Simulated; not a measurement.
## From response functions to U, by hand: EuO

What arithmetic lies between the response of the shell of EuO and its U?

Main program and level: unnamed code; PBE, U by linear response; plane waves, collinear spin, no spin–orbit coupling.

## Step 1: The starting structure

Symmetry: Fm-3m, No. 225, cubic system. Conventional cell: a = 5.144 Å, b = 5.144 Å, c = 5.144 Å, α = 90.00°, β = 90.00°, γ = 90.00°. Nearest to Eu lie 6 O at 2.57 Å. O has 6 Eu at 2.57 Å nearest. Farther neighbours and most contacts between anions are not listed.

## Step 2: The response run

input.yaml

```yaml
crystal:
  lattice:
    - [0.0, 2.57195, 2.57195]
    - [2.57195, 0.0, 2.57195]
    - [2.57195, 2.57195, 0.0]
  atoms:
    - { symbol: Eu, position: [0.0, 0.0, 0.0], spin: 7.4 }
    - { symbol: O, position: [0.5, 0.5, 0.5] }
magnetization:
  spin_polarized: true
kpoints:
  mp_grid: { grid: [6, 6, 6] }
hamiltonian:
  xc: pbe
  hubbard:
    sites: [{ species: Eu, l: f, u_eff: linear-response }]
    lr: { qmesh: [2, 2, 2] }
scf:
  occupations: { method: fermi_dirac, width: 0.05 }
output:
  eigenvalues: true
```

Launch:

```console
> dft run input.yaml --threads 2 --pin off --max-ram 5120MiB --backend cpu --events-out ev --progress --plain --runs-dir out
```

Numbers of over 12 decimals in the logs are rounded to 6 here.

The program printed:

```text
Eu: projections on atomic orbitals take those of the free atom [Kr 4d10] 4f7 5s2 5p6 5d0 6s2, of charge +0.00 (hamiltonian.pseudopotentials.projection_atoms); the dataset's partial waves leave at most 1.0e-3 of an orbital's norm unspanned inside its sphere
[...]
k-point 1 ↑: bands = [... 8 lower, 10.9673, 11.3184, 11.3184, 11.4025, 11.9086, 12.0141, 12.0141, 15.2070, ... 4 higher]
  k-point 2 ↑: bands = [... 8 lower, 11.0570, 11.1817, 11.1817, 11.4072, 11.4978, 11.5302, 11.5302, 16.2516, ... 4 higher]
  k-point 15 ↓: bands = [... 8 lower, 15.2640, 18.3606, 19.3524, 22.1006, 22.4594, 22.7661, 22.8478, 22.8946, ... 4 higher]
Occupation matrices written to <dir>
[key lines of the parts left out:]
SCF converged after 12 iterations
Magnetization: 7.0000 μB (15.0000 up, 8.0000 down)
Free energy (F): -9336.516220 eV
Fermi energy:    12.678990 eV
```

The job ended after 14 s (2 threads of Arm Neoverse V1, shared host; peak memory 0.41 GiB; 27 s of CPU time).

The cell holds one Eu shell, so at each wavevector the bare response χ₀ and the screened one χ are single numbers (electrons per eV of shift):

| q (fractions) | weight | χ₀ | χ |
| --- | --- | --- | --- |
| 0 0 0 | 0.125 | -0.1732 | -0.09605 |
| 0 0 -0.5 | 0.5 | -0.8093 | -0.1211 |
| 0 -0.5 -0.5 | 0.375 | -0.8683 | -0.1173 |

## Step 3: U from the wavevectors

In the supercell that the mesh stands for, the matrices χ₀ and χ are diagonal in q. The on-site element of χ₀⁻¹ − χ⁻¹ is then the weighted mean of 1/χ₀(q) − 1/χ(q):

| q | 1/χ₀ | 1/χ | difference (eV) | × weight |
| --- | --- | --- | --- | --- |
| 0 0 0 | -5.774 | -10.411 | 4.638 | 0.580 |
| 0 0 -0.5 | -1.236 | -8.258 | 7.022 | 3.511 |
| 0 -0.5 -0.5 | -1.152 | -8.525 | 7.373 | 2.765 |

The sum is U = 6.86 eV.

## Step 4: A self-consistent U

input.yaml: that of step 2 with these lines changed.

```diff
@@ -15,4 +15,4 @@
   hubbard:
-    sites: [{ species: Eu, l: f, u_eff: linear-response }]
-    lr: { qmesh: [2, 2, 2] }
+    sites: [{ species: Eu, l: f, u_eff: self-consistent }]
+    lr: { max_cycles: 12 }
 scf:
```

The program printed:

```text
[...]
LR-U cycle 1: input U_eff = [0.000] eV
Crystal: 2 atoms, lattice volume = 34.027 Å³
Basis set: ecut = 420 eV, 645 PW (Γ)
Bands: 20, of which v1, the nominal top of the filled ones, is band 12 counted from 1 (11 counted from 0)
Symmetry: 48 space group operations
[...]
k-points: 16 of 216
[...]
Starting moments: Σ|m| = 7.4 μB on 1 of 2 sites
[...]
k-point 1 ↑: bands = [... 8 lower, 11.9030, 12.2410, 12.2410, 12.3286, 12.6504, 12.7228, 12.7228, 15.1524, ... 4 higher]
  k-point 2 ↑: bands = [... 8 lower, 11.9829, 12.1077, 12.1077, 12.3332, 12.3882, 12.4095, 12.4095, 16.2123, ... 4 higher]
  k-point 15 ↓: bands = [... 8 lower, 15.2482, 18.2839, 19.3198, 21.5013, 21.5059, 21.5987, 21.8337, 21.8620, ... 4 higher]
Occupation matrices written to <dir>
[key lines of the parts left out:]
SCF converged after 13 iterations
Magnetization: 7.0000 μB (15.0000 up, 8.0000 down)
Free energy (F): -9336.599683 eV
Fermi energy:    12.987076 eV
```

Elapsed: 15 s, on 2 threads; peak memory 0.33 GiB; 27 s of CPU time.

This run (PBE, one cell, self-consistent) fed each U back as the input of the next response:

| cycle | U in (eV) | U out (eV) |
| --- | --- | --- |
| 1 | 0 | 4.642 |
| 2 | 4.642 | 5.081 |
| 3 | 5.081 | 4.862 |
| last | ? | ? |

Take U out as linear in U in through cycles 2 and 3: the slope is (4.862 − 5.081) / (5.081 − 4.642) = -0.499, and the fixed point U = (5.081 − (-0.499) × 4.642) / (1 − (-0.499)) = 4.93 eV.

## Step 5: Results

```yaml
u_by_hand: 6.86 eV
the_program_s_plain_matrix_element: 6.85 eV
the_u_that_it_reports: 7.17 eV
fixed_point_from_cycles_2_and_3: 4.93 eV
u_after_6_cycles: 4.89 eV
```

What this shows: The hand sum gives 6.86 eV against the program's plain element of 6.85 eV; it reports 7.17 eV, after a correction for the finite mesh. The point q = 0 alone, where all images are shifted together, would give 4.64 eV. Inverting the averaged responses instead, 1/⟨χ₀⟩ − 1/⟨χ⟩ = 7.25 eV, leaves out how a shift on one site moves its neighbours. The line through two cycles predicts 4.93 eV; the run ended at 4.89 eV after 6 cycles. A slope between −1 and 0 makes the cycles close in from both sides. That run uses one cell, so its U is not converged with the distance between images. U belongs to the state on which the response was measured and to the projectors (the default); the state printed in the log is the closing SCF at the computed U.

[Logs and program files are shortened in this print: banners, set-up blocks, solver, clock and traceback lines can be left out without a mark of their own.]

[Logs are printed without paths, hosts, clocks, repeated set-up lines and the standing remarks that a program may print on its own settings, such as how far it seeks lower states.]

[Hosts, paths, dates, database ids (printed as entryN), source tags and the programs' standing remarks are cut or masked in the printed files.]

[Where a cell is said to come from a database of computed structures, the database is the Materials Project.]
